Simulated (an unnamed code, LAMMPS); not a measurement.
## Glassy 68GeO2-29SrO-3Gd2O3 (mol %) (105 atoms): a short ab initio trajectory

How do the atoms of glassy 68GeO2-29SrO-3Gd2O3 (mol %) (105 atoms) move, and what local order do they keep?

Main program and level: unnamed code; Kohn-Sham DFT, PBE, PAW (set soft_2), plane waves.

**1. Set-up**

The cell holds 105 atoms: 26 Ge, 11 Sr, 2 Gd and 66 O. Cell: a = 11.395 Å, b = 11.395 Å, c = 11.395 Å, α = 90.0°, β = 90.0°, γ = 90.0°. 105 atoms (26 Ge, 11 Sr, 2 Gd, 66 O) placed at random at 4.74 g/cm³, melted at 4000 K for 10 ps at fixed volume with the Morse and Coulomb pair potential with partial charges (Pedone, Malavasi, Menziani, Cormack and Segre, J. Phys. Chem. B 110, 11780 (2006)). Quenched from 4000 K to 300 K at 20 K/ps and fixed volume, held 5 ps, then minimised at fixed cell.

What the set-up can't give: The quench rate of 20 K/ps is orders of magnitude faster than experiment, which tends to freeze in extra defects. The starting topology of bonds comes from the classical model. Without a Hubbard term or exact exchange, open shells on Gd are likely too delocalised. Sampling is at Γ alone, for a cell whose shortest periodic width is 11 Å. The levels lack spin–orbit coupling, which is large for the heavy elements here.

**2. How the cell was made**

A classical potential makes the cell.

This step: classical MD, Morse and Coulomb pair potential with partial charges (Pedone, Malavasi, Menziani, Cormack and Segre, J. Phys. Chem. B 110, 11780 (2006)) (LAMMPS 22 Jul 2025 - Update 4).

Contents of in.lmp:

```
# melt-quench of Ge26Sr11Gd2O66
units metal
atom_style charge
boundary p p p
region box block 0 11.3950 0 11.3950 0 11.3950
create_box 4 box
mass 1 72.6300   # Ge
mass 2 87.6200   # Sr
mass 3 157.2500   # Gd
mass 4 15.9990   # O
create_atoms 1 random 26 600850 NULL overlap 1.5 maxtry 2000
create_atoms 2 random 11 600857 NULL overlap 1.5 maxtry 2000
create_atoms 3 random 2 600864 NULL overlap 1.5 maxtry 2000
create_atoms 4 random 66 600871 NULL overlap 1.5 maxtry 2000
pair_style hybrid/overlay pedone 5.5 coul/long 8.0
pair_coeff * * coul/long
pair_coeff 1 4 pedone 0.158118 2.294230 2.261313 5   # Ge-O
pair_coeff 2 4 pedone 0.019623 1.886000 3.328330 3   # Sr-O
pair_coeff 3 4 pedone 0.000132 2.013000 4.351589 3   # Gd-O
pair_coeff 4 4 pedone 0.042395 1.379316 3.618701 22   # O-O
set type 1 charge 2.4
set type 2 charge 1.2
set type 3 charge 1.8
set type 4 charge -1.2
kspace_style pppm 1.0e-4
neigh_modify delay 0 every 1 check yes
thermo_style custom step time temp pe press density
thermo_modify norm yes
timestep 0.002
thermo 100
min_style cg
minimize 1e-4 1e-4 200 2000
reset_timestep 0
velocity all create 4000 600851 mom yes dist gaussian
# [... 14 lines left out ...]
thermo 1250
fix md all nvt temp 300 300 0.2
run 2500 post no
unfix md
thermo 100
min_style cg
minimize 0 1e-3 2000 20000
write_dump all custom glass.dump id type xs ys zs modify sort id
```

Command:

```console
$ lmp -in in.lmp -log none -nocite
```

Numbers of over 12 decimals in the logs are rounded to 6 here.

Output:

```text
LAMMPS (22 Jul 2025 - Update 4)
Created orthogonal box = (0 0 0) to (11.395 11.395 11.395)
Created 26 atoms
Created 11 atoms
Created 2 atoms
Created 66 atoms
PPPM initialization ...
  G vector (1/distance) = 0.3781996
  grid = 12 12 12
  estimated relative force accuracy = 7.1356193e-05
   Step          Time           Temp          PotEng         Press         Density
         0   0              0             -0.70920925     853492.53      4.7390306
        87   0.174          0             -14.036916      17436.129      4.7390306
Minimization stats:
  Stopping criterion = energy tolerance
  Energy initial, next-to-last, final =
    -0.709209246033782  -14.0355180847845   -14.036915728867
  Force two-norm initial, final = 307.89473 2.0061603
  Iterations, force evaluations = 87 111
   Step          Time           Temp          PotEng         Press         Density
         0   0              4000          -14.036916      56254.211      4.7390306
       500   1              2074.7397     -13.822534      57058.871      4.7390306
      1000   2              2310.4109     -13.827741      68741.971      4.7390306
   Step          Time           Temp          PotEng         Press         Density
[... 2 lines left out ...]
      2499   4.998          3851.7885     -13.543626      64360.052      4.7390306
      3332   6.664          4372.8919     -13.531084      111442.98      4.7390306
      4165   8.33           4058.2958     -13.583855      127790.66      4.7390306
      4998   9.996          3747.3181     -13.492609      94627.324      4.7390306
      5831   11.662         3984.4541     -13.478086      90910.687      4.7390306
[... 1 line left out ...]
   Step          Time           Temp          PotEng         Press         Density
[... 12 lines left out ...]
   Step          Time           Temp          PotEng         Press         Density
[... 2 lines left out ...]
    100000   200            277.4137      -14.135772      29773.575      4.7390306
    101000   202            295.58044     -14.133123      16752.676      4.7390306
   Step          Time           Temp          PotEng         Press         Density
    101000   202            295.58044     -14.133123      16752.676      4.7390306
    101020   202.04         295.58044     -14.170407      20991.049      4.7390306
Minimization stats:
  Stopping criterion = linesearch alpha is zero
  Energy initial, next-to-last, final =
     -14.1331232764119  -14.1704071966425  -14.1704071966425
  Force two-norm initial, final = 12.630638 0.50041781
  Iterations, force evaluations = 20 71
```

**3. Dynamics at 900 K**

A Langevin thermostat couples each atom to a heat bath, at the price of damped dynamics. The time step is 1.0 fs.

Contents of input.yaml:

```yaml
crystal:
  lattice:
    - [11.395, 0.0, 0.0]
    - [0.0, 11.395, 0.0]
    - [0.0, 0.0, 11.395]
  atoms:
    - { symbol: Ge, position: [0.15924, 0.92724, 0.65053] }
    - { symbol: Ge, position: [0.15323, 0.60954, 0.88646] }
    - { symbol: Ge, position: [0.68252, 0.16758, 0.0166] }
    - { symbol: Ge, position: [0.06503, 0.19882, 0.85364] }
    - { symbol: Ge, position: [0.05267, 0.63314, 0.42007] }
    - { symbol: Ge, position: [0.90437, 0.06316, 0.66151] }
    - { symbol: Ge, position: [0.6692, 0.98286, 0.33592] }
    - { symbol: Ge, position: [0.00645, 0.36938, 0.2652] }
    - { symbol: Ge, position: [0.75815, 0.89347, 0.05643] }
    - { symbol: Ge, position: [0.55758, 0.12355, 0.57649] }
    - { symbol: Ge, position: [0.28457, 0.37863, 0.80205] }
    - { symbol: Ge, position: [0.89333, 0.38378, 0.03675] }
    - { symbol: Ge, position: [0.89054, 0.55509, 0.77822] }
    - { symbol: Ge, position: [0.35847, 0.63938, 0.19158] }
    - { symbol: Ge, position: [0.64534, 0.97411, 0.79423] }
    - { symbol: Ge, position: [0.4403, 0.1131, 0.1957] }
    - { symbol: Ge, position: [0.89405, 0.14267, 0.37787] }
    - { symbol: Ge, position: [0.29922, 0.60158, 0.59092] }
    - { symbol: Ge, position: [0.25532, 0.22304, 0.35487] }
    - { symbol: Ge, position: [0.67325, 0.68472, 0.72439] }
    - { symbol: Ge, position: [0.2901, 0.17397, 0.61004] }
    - { symbol: Ge, position: [0.42114, 0.44471, 0.39174] }
    - { symbol: Ge, position: [0.774, 0.71918, 0.44682] }
    - { symbol: Ge, position: [0.79738, 0.63533, 0.17178] }
    - { symbol: Ge, position: [0.4007, 0.74471, 0.80045] }
    - { symbol: Ge, position: [0.08321, 0.724, 0.14017] }
    - { symbol: Sr, position: [0.57401, 0.501, 0.95167] }
    - { symbol: Sr, position: [0.40634, 0.13017, 0.88118] }
    - { symbol: Sr, position: [0.68999, 0.32015, 0.24346] }
    - { symbol: Sr, position: [0.99894, 0.07455, 0.09216] }
    - { symbol: Sr, position: [0.50004, 0.84675, 0.0845] }
    - { symbol: Sr, position: [0.05546, 0.36001, 0.56897] }
    - { symbol: Sr, position: [0.76554, 0.30104, 0.77614] }
    - { symbol: Sr, position: [0.70587, 0.43999, 0.54208] }
    - { symbol: Sr, position: [0.42759, 0.87639, 0.46256] }
    - { symbol: Sr, position: [0.25104, 0.36959, 0.09042] }
    - { symbol: Sr, position: [0.22263, 0.94735, 0.95937] }
    - { symbol: Gd, position: [0.15155, 0.92789, 0.32711], spin: -7.0 }
    - { symbol: Gd, position: [0.97237, 0.83233, 0.84166], spin: 7.0 }
    - { symbol: O, position: [0.90187, 0.2826, 0.17515] }
    - { symbol: O, position: [0.8308, 0.70064, 0.77447] }
    - { symbol: O, position: [0.64705, 0.8368, 0.71947] }
    - { symbol: O, position: [0.41312, 0.13513, 0.52859] }
    - { symbol: O, position: [0.70582, 0.53029, 0.762] }
    - { symbol: O, position: [0.93965, 0.68351, 0.17689] }
    - { symbol: O, position: [0.74858, 0.63883, 0.31822] }
    - { symbol: O, position: [0.87768, 0.10307, 0.52144] }
    - { symbol: O, position: [0.0247, 0.43851, 0.12392] }
    - { symbol: O, position: [0.19124, 0.46532, 0.90283] }
    - { symbol: O, position: [0.35685, 0.72841, 0.65272] }
    - { symbol: O, position: [0.35798, 0.26763, 0.70482] }
    - { symbol: O, position: [0.10361, 0.73301, 0.32135] }
    - { symbol: O, position: [0.078, 0.70047, 0.98202] }
    - { symbol: O, position: [0.45883, 0.63404, 0.08245] }
    - { symbol: O, position: [0.63079, 0.13073, 0.88209] }
    - { symbol: O, position: [0.66001, 0.91212, 0.93771] }
    - { symbol: O, position: [0.02608, 0.49641, 0.3571] }
    - { symbol: O, position: [0.89682, 0.87437, 0.00923] }
    - { symbol: O, position: [0.16543, 0.60874, 0.51984] }
    - { symbol: O, position: [0.51985, 0.01738, 0.28196] }
    - { symbol: O, position: [0.40378, 0.55649, 0.49308] }
    - { symbol: O, position: [0.96662, 0.27121, 0.94727] }
    - { symbol: O, position: [0.04113, 0.60345, 0.78145] }
    - { symbol: O, position: [0.78141, 0.06485, 0.05251] }
    - { symbol: O, position: [0.79357, 0.49072, 0.13272] }
    - { symbol: O, position: [0.2876, 0.49374, 0.69541] }
    - { symbol: O, position: [0.2169, 0.64123, 0.14294] }
    - { symbol: O, position: [0.56793, 0.17459, 0.11588] }
    - { symbol: O, position: [0.37978, 0.24442, 0.24268] }
    - { symbol: O, position: [0.61482, 0.0277, 0.47836] }
    - { symbol: O, position: [0.88603, 0.48308, 0.91271] }
    - { symbol: O, position: [0.92709, 0.29153, 0.38815] }
    - { symbol: O, position: [0.69731, 0.91514, 0.19511] }
    - { symbol: O, position: [0.1549, 0.2894, 0.75992] }
    - { symbol: O, position: [0.2063, 0.89501, 0.51382] }
    - { symbol: O, position: [0.12538, 0.87285, 0.13846] }
    - { symbol: O, position: [0.29185, 0.67027, 0.87334] }
    - { symbol: O, position: [0.92118, 0.6888, 0.47219] }
    [... 21 atom lines left out ...]
    - { symbol: O, position: [0.13901, 0.28958, 0.27789] }
    - { symbol: O, position: [0.31668, 0.34544, 0.434] }
    - { symbol: O, position: [0.75814, 0.11169, 0.31895] }
    - { symbol: O, position: [0.27437, 0.07636, 0.31144] }
    - { symbol: O, position: [0.18488, 0.18797, 0.50131] }
    - { symbol: O, position: [0.9975, 0.05501, 0.31604] }
magnetization:
  spin_polarized: true
kpoints:
  mp_grid: { grid: [1, 1, 1] }
hamiltonian:
  xc: pbe
scf:
  occupations: { method: gaussian, width: 0.05 }
output:
  forces: true
md:
  timestep: 1.0
  n_steps: 56
  ensemble: nvt_langevin
  temperature: 900
  initial_velocities: maxwell_boltzmann
  seed: 3009
```

Command:

```console
$ dft run input.yaml --threads 8 --pin off --max-ram 15872MiB --backend cpu --events-out ev --progress --plain --runs-dir out
```

Output:

```text
Warning: md: disabling space-group detection — thermal motion breaks the input geometry's symmetry, so no spatial operation reduces the k-mesh or symmetrises the density; time reversal is kept, so that k and −k are solved as one point where they differ and the mesh holds both, and exact exchange and, on two spinor components, a DFT+U term hold to it where the run has them: [...]
Engine: dft, x86_64-unknown-linux-gnu
Pseudopotentials: kind: paw
Pseudopotential: Ge, paw, valence charge 14, recommended cutoff 420 eV (normal), Ge.paw
Pseudopotential: Sr, paw, valence charge 10, recommended cutoff 420 eV (normal), Sr.paw
Pseudopotential: Gd, paw, valence charge 18, recommended cutoff 420 eV (normal), Gd.paw
Pseudopotential: O, paw, valence charge 6, recommended cutoff 420 eV (normal), O.paw
[... 5 lines on functional and potentials left out ...]
Crystal: 105 atoms, lattice volume = 1479.595 Å³
Basis set: ecut = 420 eV, 28887 PW (Γ), exchange–correlation on 160×160×160 points (8 copies of the dense FFT grid, shifted against one another)
Bands: 565, of which v1, the nominal top of the filled ones, is band 453 counted from 1 (452 counted from 0)
Symmetry: 1 space group operations
k-points: 1
[... 9 lines on functional and potentials left out ...]
Initial density: superposition of atomic densities (chi_scale 0.1, normalization cell, long waves kept (reshape's long-wave potential 0.82 eV rms))
Starting moments: Σ|m| = 14 μB on 2 of 105 sites
Initial wavefunctions: pseudopotential atomic-orbital guess
Functional: x = pbe(κ = 0.804, μ = 0.219515), c = pbe(β = 0.066725)
SCF iter   1: F=—  HF=-206916.542353 eV  |F-HF|=—  |Δ(HF+E_count)|=         —  Δρ=1.44e-1 (↑1.44e-1 ↓1.44e-1)  dr2=1.69e3  dr2_m=5.55e1  M=0.068 μB ∫|m|=1.777 μB  β_m=0.02  ethr=3.10e-3  ⟨swp⟩=7.0  Hψ=4903  notcnv=0  defer=144
Mixer restart at iter 1: flushing history
preconditioner: auto → Kerker (q_TF=auto, 2.514 Å⁻¹)  [metal: Δε(μ)=0.040 eV  Ē_g=18.109 eV  σ=0.050 eV  W_gap=0.42  n_scr=388 (ndim 8)  ℏωp=28.6 eV  f_vac=0.039  D(μ)=47.19/eV (n_scr^D=340)]
spin=Collinear: Kerker preconditioning applied to the charge; magnetization (m = ρ↑ − ρ↓) channel mixes plain (no charge-response kernel on spin).
SCF iter   2: F=—  HF=-206886.307712 eV  |F-HF|=—  |Δ(HF+E_count)|=    3.02e1  Δρ=1.38e-1 (↑1.38e-1 ↓1.38e-1)  dr2=1.58e3  dr2_m=5.21e1  M=0.011 μB ∫|m|=1.516 μB  β_m=0.02  ethr=3.10e-3  ⟨swp⟩=2.5  Hψ=2182  notcnv=0  defer=190
Mixer restart at iter 2: flushing history
preconditioner: auto → Resta (q_TF=auto, 2.514 Å⁻¹)  ε∞=3.5  [insulator: Δε(μ)=0.062 eV  Ē_g=18.066 eV  σ=0.050 eV  W_gap=0.62  n_scr=388 (ndim 8)  ℏωp=28.6 eV  f_vac=0.039  D(μ)=35.36/eV (n_scr^D=250)  ε∞_Penn≈3.5]
spin=Collinear: Resta preconditioning applied to the charge; magnetization (m = ρ↑ − ρ↓) channel mixes plain (no charge-response kernel on spin).
SCF iter   3: F=—  HF=-206845.386709 eV  |F-HF|=—  |Δ(HF+E_count)|=    4.09e1  Δρ=1.29e-1 (↑1.29e-1 ↓9.86e-2)  dr2=1.15e3  dr2_m=3.28e1  M=1.255 μB ∫|m|=3.219 μB  β_m=0.03  ethr=3.10e-3  ⟨swp⟩=2.0  Hψ=1824  notcnv=0  defer=203
Mixer restart at iter 3: flushing history
SCF iter   4: F=—  HF=-206836.543552 eV  |F-HF|=—  |Δ(HF+E_count)|=    8.84e0  Δρ=6.83e-2 (↑6.83e-2 ↓6.77e-2)  dr2=1.13e2  dr2_m=4.31e1  M=0.000 μB ∫|m|=14.465 μB  β_m=0.08  ethr=3.10e-3  ⟨swp⟩=4.0  Hψ=1860  notcnv=0  defer=203
Mixer restart at iter 4: flushing history
SCF iter   5: F=—  HF=-206834.012392 eV  |F-HF|=—  |Δ(HF+E_count)|=    2.53e0  Δρ=6.39e-2 (↑6.39e-2 ↓6.34e-2)  dr2=1.07e2  dr2_m=3.66e1  M=0.000 μB ∫|m|=14.406 μB  β_m=0.13  ethr=3.10e-3  ⟨swp⟩=2.0  Hψ=1318  notcnv=0  defer=204
Mixer restart at iter 5: flushing history
SCF iter   6: F=—  HF=-206830.265087 eV  |F-HF|=—  |Δ(HF+E_count)|=    3.75e0  Δρ=5.75e-2 (↑5.75e-2 ↓5.71e-2)  dr2=9.72e1  dr2_m=2.80e1  M=0.000 μB ∫|m|=14.326 μB  β_m=0.22  ethr=3.10e-3  ⟨swp⟩=2.0  Hψ=940  notcnv=0  defer=204
[...]
md step     3: t =     3.00 fs  T =   880.1 K  F+E_penalty+E_count = -206805.15260736 eV  E_kin = 11.944439 eV  (9 SCF iters)
md step     5: t =     5.00 fs  T =   864.7 K  F+E_penalty+E_count = -206804.91044473 eV  E_kin = 11.736022 eV  (6 SCF iters)
md step     7: t =     7.00 fs  T =   869.5 K  F+E_penalty+E_count = -206804.80405075 eV  E_kin = 11.801059 eV  (6 SCF iters)
md step     9: t =     9.00 fs  T =   854.0 K  F+E_penalty+E_count = -206804.96996506 eV  E_kin = 11.590405 eV  (6 SCF iters)
md step    11: t =    11.00 fs  T =   863.9 K  F+E_penalty+E_count = -206805.35455633 eV  E_kin = 11.724657 eV  (6 SCF iters)
md step    13: t =    13.00 fs  T =   899.8 K  F+E_penalty+E_count = -206805.78664091 eV  E_kin = 12.212942 eV  (6 SCF iters)
md step    15: t =    15.00 fs  T =   912.6 K  F+E_penalty+E_count = -206805.96987668 eV  E_kin = 12.386397 eV  (6 SCF iters)
md step    17: t =    17.00 fs  T =   866.5 K  F+E_penalty+E_count = -206805.78159559 eV  E_kin = 11.760268 eV  (6 SCF iters)
md step    19: t =    19.00 fs  T =   823.9 K  F+E_penalty+E_count = -206805.26729951 eV  E_kin = 11.182048 eV  (6 SCF iters)
md step    21: t =    21.00 fs  T =   789.7 K  F+E_penalty+E_count = -206804.60549554 eV  E_kin = 10.717863 eV  (6 SCF iters)
md step    23: t =    23.00 fs  T =   742.3 K  F+E_penalty+E_count = -206803.90725697 eV  E_kin = 10.074299 eV  (6 SCF iters)
md step    25: t =    25.00 fs  T =   694.4 K  F+E_penalty+E_count = -206803.25420109 eV  E_kin = 9.424522 eV  (6 SCF iters)
[...]
md step    49: t =    49.00 fs  T =   825.8 K  F+E_penalty+E_count = -206802.75982677 eV  E_kin = 11.207408 eV  (6 SCF iters)
md step    51: t =    51.00 fs  T =   859.3 K  F+E_penalty+E_count = -206802.70663591 eV  E_kin = 11.662720 eV  (6 SCF iters)
md step    53: t =    53.00 fs  T =   830.3 K  F+E_penalty+E_count = -206802.65381941 eV  E_kin = 11.268692 eV  (6 SCF iters)
md step    55: t =    55.00 fs  T =   870.5 K  F+E_penalty+E_count = -206802.64971297 eV  E_kin = 11.815183 eV  (6 SCF iters)
md step    56: t =    56.00 fs  T =   881.4 K  F+E_penalty+E_count = -206802.65838268 eV  E_kin = 11.963209 eV  (9 SCF iters)
SCF converged after 9 iterations
Magnetization: 0.0000 μB (453.0000 up, 453.0000 down)
Absolute magnetization: 14.0544 μB (∫|ρ↑−ρ↓|, with the PAW one-centre terms)
Spin contamination: 7.0146 ħ² per cell (⟨S²⟩ above its minimum at these occupations)
Per-site moments (μB) at R_I (Å): [(-0.000151779, 0.719796), (5.7118851027936873e-5, 0.707519), (4.045880087226958e-5, 0.710692), (2.7454408856282677e-5, 0.715338), (-0.000200272, [...]
Free energy (F): -206802.658383 eV
Harris-Foulkes:  -206802.658383 eV  (|F-HF|=1.55e-8)
Internal energy: -206802.658383 eV  (E = F + TS)
E sigma→0 (E₀):  -206802.658383 eV
Fermi energy:    7.644420 eV
--- Per-component energies (eV) ---
  E_band       = -6040.959128
  E_kinetic    = 17988.781861
  E_local      = -112936.164609  (includes V_loc(G=0)·N_el)
  E_nonlocal   = 17018.392272
  E_hartree    = 46728.543124
  E_xc         = -9192.557563
  E_vxc        = -10169.856209  (∫ρ·V_xc dr)
  E_paw        = -105645.300698  (= ΣΔE_a)
  E_vpaw       = -11399.366163  (= ΣTr[D̂ρ^β])
  E_aug_tail   = 0.167888  (compensation charges beyond the density's cutoff)
  E_ewald      = -60764.520659
  E_smearing   = -0.000000  (= −TS)
  E_closure    = -0.000000  (closes the sum)
  Σ components = -206802.658383   (vs F -206802.658383, Δ=0.00e0)
--- Forces (eV/Å), atoms counted from 1 ---
  atom   1  Ge     0.40105561    -0.95461217    -0.47573420
  atom   2  Ge     1.15391126     1.48388789     1.47302261
  atom   3  Ge    -0.20238844     0.09642219     2.94772026
  atom   4  Ge    -0.02423865     0.08673970    -0.31514748
  atom   5  Ge     1.34574222     0.51115364     0.33032274
  atom   6  Ge    -0.52055376    -0.26314793    -0.90008253
  atom   7  Ge     0.93539590    -3.16489483    -0.19365440
  atom   8  Ge     1.45883114     1.27706834    -1.10947792
  atom   9  Ge     5.01205119    -1.59529187     4.31277129
  atom  10  Ge    -0.61036919     2.37697714    -0.05555859
  atom  11  Ge    -0.25692470     1.44937727    -2.01370525
  atom  12  Ge    -0.25195819     2.35907987    -0.20907155
  atom  13  Ge    -1.94758421    -0.05083958     0.61489201
  atom  14  Ge    -0.94899168     1.29011969    -1.25394722
[...]
atom 104  O     -0.13741199     0.11666079    -1.61606738
  atom 105  O     -0.74210790     0.22519305     1.39079632
  max |Σ_I F_I| component: 8.69e-5 eV/Å
--- MD trajectory: 56 steps, t = 0.0 → 56.0 fs ---
  final state: T = 881.4 K   F+E_penalty+E_count = -206802.65838268 eV   E_kin = 11.963209 eV
```

The job ended after 6.8 min (8 threads of AMD EPYC 9R45, shared host; peak memory 4.7 GiB).

The program notes that it switched symmetry off.

Rows from the run:

| time (fs) | T (K) | potential (meV/atom) |
| --- | --- | --- |
| 0.0 | 891 | 0.0 |
| 4.0 | 870 | 1.0 |
| 7.0 | 869 | 3.2 |
| 11.0 | 864 | -2.1 |
| 15.0 | 913 | -7.9 |
| 19.0 | 824 | -1.2 |
| 22.0 | 770 | 8.4 |
| 26.0 | 669 | 20.7 |
| 30.0 | 670 | 27.4 |
| 34.0 | 748 | 27.0 |
| 37.0 | 732 | 27.1 |
| 41.0 | 750 | 24.9 |
| 45.0 | 824 | 22.6 |
| 49.0 | 826 | 22.6 |
| 52.0 | 840 | 23.4 |
| 56.0 | 881 | 23.6 |

Mean square displacement from the first frame to the last: Ge 0.027 Å², Sr 0.051 Å², Gd 0.027 Å², O 0.080 Å².

(Part 1 of 3 ends here.)

[Logs are printed without paths, hosts, clocks, repeated set-up lines and the standing remarks that a program may print on its own settings, such as how far it seeks lower states.]

[Hosts, paths, dates, database ids (printed as entryN), source tags and the programs' standing remarks are cut or masked in the printed files.]
